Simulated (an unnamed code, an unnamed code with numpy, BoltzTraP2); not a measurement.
# RbCl: deformation potentials from strained cells, part 2 of 2

Wanted: volume and shear deformation potentials of RbCl, with elastic constants from the same runs. The cell was relaxed beforehand at this level; its volume lies 11.1 % under that of the starting entry.

unnamed code; DFT LDA, scalar-relativistic, plane waves, PAW.

So far. Step 6 (Strained cell: along z, +0.5 %): At this level the gap is 5.07 eV on the k-mesh of the self-consistent run, which can miss the band edges. Step 7 (Strained cell: along z, -0.5 %): The run ends at a pressure of 0.14 GPa.

## Step 8: Strained cell: shear along [111], +0.5 % (continued)

From the run's Fermi level; bands 1 to 8 are filled. Levels at the listed points:

```
 k1   k2   k3  band 6 (eV)  band 7 (eV)  band 8 (eV)  band 9 (eV)  band 10 (eV)  band 11 (eV)
  0    0    0       -2.625       -2.623       -2.623        2.551         3.254         3.254
  0  0.5  0.5        -3.49       -3.465       -2.551        3.392         4.244         6.206
0.5    0  0.5        -3.49       -3.465       -2.551        3.392         4.244         6.206
0.5  0.5    0        -3.49       -3.465       -2.551        3.392         4.244         6.206
```

The run ends at a pressure of 0.02 GPa.

## Step 9: Strained cell: shear along [111], -0.5 %

The opposite sign, so that central differences cancel the even orders.

The cell differs from the one that the last finished run ended in (α 89.4 → 90.6°, β 89.4 → 90.6°, γ 89.4 → 90.6°).

input.yaml

```yaml
crystal:
  lattice:
    - [3.7846844794, -0.0189234224, -0.0189234224]
    - [-0.0189234224, 3.7846844794, -0.0189234224]
    - [-0.0189234224, -0.0189234224, 3.7846844794]
  atoms:
    - { symbol: Rb, position: [0.0, 0.0, 0.0] }
    - { symbol: Cl, position: [0.5, 0.5, 0.5] }
kpoints:
  mp_grid: { grid: [6, 6, 6] }
hamiltonian:
  xc: lda
scf:
  occupations: { method: gaussian, width: 0.01 }
  n_extra_bands: 6
output:
  forces: true
  stress: true
  eigenvalues: true
  eigenstates:
    kpoints: [[0.0, 0.0, 0.0], [0.0, 0.5, 0.5], [0.5, 0.0, 0.5], [0.5, 0.5, 0.0]]
  write_potential: true
  volumetric_format: npy
```

Run with:

```console
$ dft run input.yaml --threads 2 --pin off --max-ram 5120MiB --backend cpu --events-out ev --progress --plain --runs-dir out
```

Numbers of over 12 decimals in the logs are rounded to 6 here.

What it wrote:

```text
[...]
Crystal: 2 atoms, lattice volume = 54.207 Å³
Basis set: ecut = 420 eV, 1033 PW (Γ)
Bands: 14, of which v1, the nominal top of the filled ones, is band 8 counted from 1 (7 counted from 0)
Symmetry: 12 space group operations
[...]
k-points: 32 of 216
[...]
k-point 0: bands = [... 4 lower, -4.7914, 3.3005, 3.3005, 3.3053, 8.4769, 9.1791, 9.1791, 14.4987, ... 2 higher]
  k-point 1: bands = [... 4 lower, -4.7640, 2.7383, 3.2508, 3.2577, 9.2268, 9.4267, 9.9229, 14.3827, ... 2 higher]
  k-point 2: bands = [... 4 lower, -4.7081, 1.8575, 3.1408, 3.1677, 10.1153, 10.7759, 11.4642, 13.9604, ... 2 higher]
  k-point 31: bands = [... 4 lower, -5.2438, 1.8040, 1.8040, 1.8099, 13.1957, 13.1957, 13.3722, 13.4811, ... 2 higher]
[key lines of the parts left out:]
SCF converged after 6 iterations
Free energy (F): -4218.750713 eV
Fermi energy:    5.925398 eV
P = ⅓ Tr σ = 0.0217 GPa (0.217 kbar)
```

It took 0.99 s on 2 threads of Arm Neoverse V2, shared host; peak memory 0.31 GiB; 1.8 s of CPU time.

From the run's Fermi level; bands 1 to 8 are filled. Levels at the listed points:

```
 k1   k2   k3  band 6 (eV)  band 7 (eV)  band 8 (eV)  band 9 (eV)  band 10 (eV)  band 11 (eV)
  0    0    0       -2.625       -2.625        -2.62        2.551         3.254         3.254
  0  0.5  0.5        -3.49       -3.464       -2.551        3.392         4.243         6.203
0.5    0  0.5        -3.49       -3.464       -2.551        3.392         4.243         6.203
0.5  0.5    0        -3.49       -3.464       -2.551        3.392         4.243         6.203
```

The run ends at a pressure of 0.02 GPa.

## Step 10: Deformation potentials

Levels of different cells share no zero. Differences between bands need none; single edges are taken against the potential at the nuclei and a deep semicore band.

This step: DFT LDA, scalar-relativistic, plane waves, PAW (unnamed code with numpy post-processing).

Numbers from this step:

* bulk modulus: 26.9 GPa
* conduction volume potential: -3.906 eV, from the deepest semicore band
* valence volume potential: 1.561 eV, from the deepest semicore band
* C11: 52.6 GPa
* C12: 14.1 GPa
* C44: 13.4 GPa
* volume deformation potential of the gap: -5.467 eV, dE_gap/dlnV
* pressure coefficient of the gap: 203.1 meV/GPa

Central differences at +-0.005; hydro per unit volume strain; trig: xy = yz = xz; mean over a degenerate set; potential at the nuclei: smooth potential under a Gaussian of 0.2 Å, mean over atoms; neither reference gives absolute potentials. Deformation, by row:

```
strain        band  point  kx (Å⁻¹)  ky (Å⁻¹)  kz (Å⁻¹)  dE/d(strain), from the electrostatic potential at the nuclei (eV)  the same from the deepest semicore band (eV)  lowest branch less the mean (eV)  highest branch less the mean (eV)
 hydro  conduction      Γ         0         0         0                                                             -4.673                                        -3.906                                 -                                  -
 hydro     valence      M         0     -0.83     -0.83                                                              0.794                                         1.561                                 -                                  -
    zz  conduction      Γ         0         0         0                                                             -4.674                                        -3.903                                 -                                  -
    zz     valence      M         0     -0.83     -0.83                                                              2.342                                         3.113                                 -                                  -
    zz     valence      M     -0.83     -0.83         0                                                             -2.315                                        -1.544                                 -                                  -
  trig  conduction      Γ         0         0         0                                                              0.007                                         0.009                                 -                                  -
  trig     valence      M         0     -0.83     -0.83                                                             -0.005                                        -0.003                                 -                                  -
```

One per cent more volume, by uniform scaling, moves the gap of 5.10 eV by -55 meV.

## Step 11: Outcome

| Quantity | Value |
| --- | --- |
| bulk modulus | 26.9 GPa |
| conduction volume potential | -3.906 eV, from the deepest semicore band |
| valence volume potential | 1.561 eV, from the deepest semicore band |
| C11 | 52.6 GPa |
| C12 | 14.1 GPa |
| C44 | 13.4 GPa |
| volume deformation potential of the gap | -5.467 eV, dE_gap/dlnV |
| pressure coefficient of the gap | 203.1 meV/GPa |

The gap changes by -5.47 eV per unit of uniform volume strain, and by 203 meV per GPa of hydrostatic pressure. Uniform shrinking of the cell opens the gap. Differences between bands need no reference. Shifts of a single edge depend on the reference, and neither one used here is absolute. Spin–orbit coupling is left out, which can shift and split bands of the heavier elements.

[Launcher and loader lines and one remark on files are left out of these logs.]

[Logs are printed without paths, hosts, clocks, repeated set-up lines and the standing remarks that a program may print on its own settings, such as how far it seeks lower states.]

[Hosts, paths, dates, database ids (printed as entryN), source tags and the programs' standing remarks are cut or masked in the printed files.]
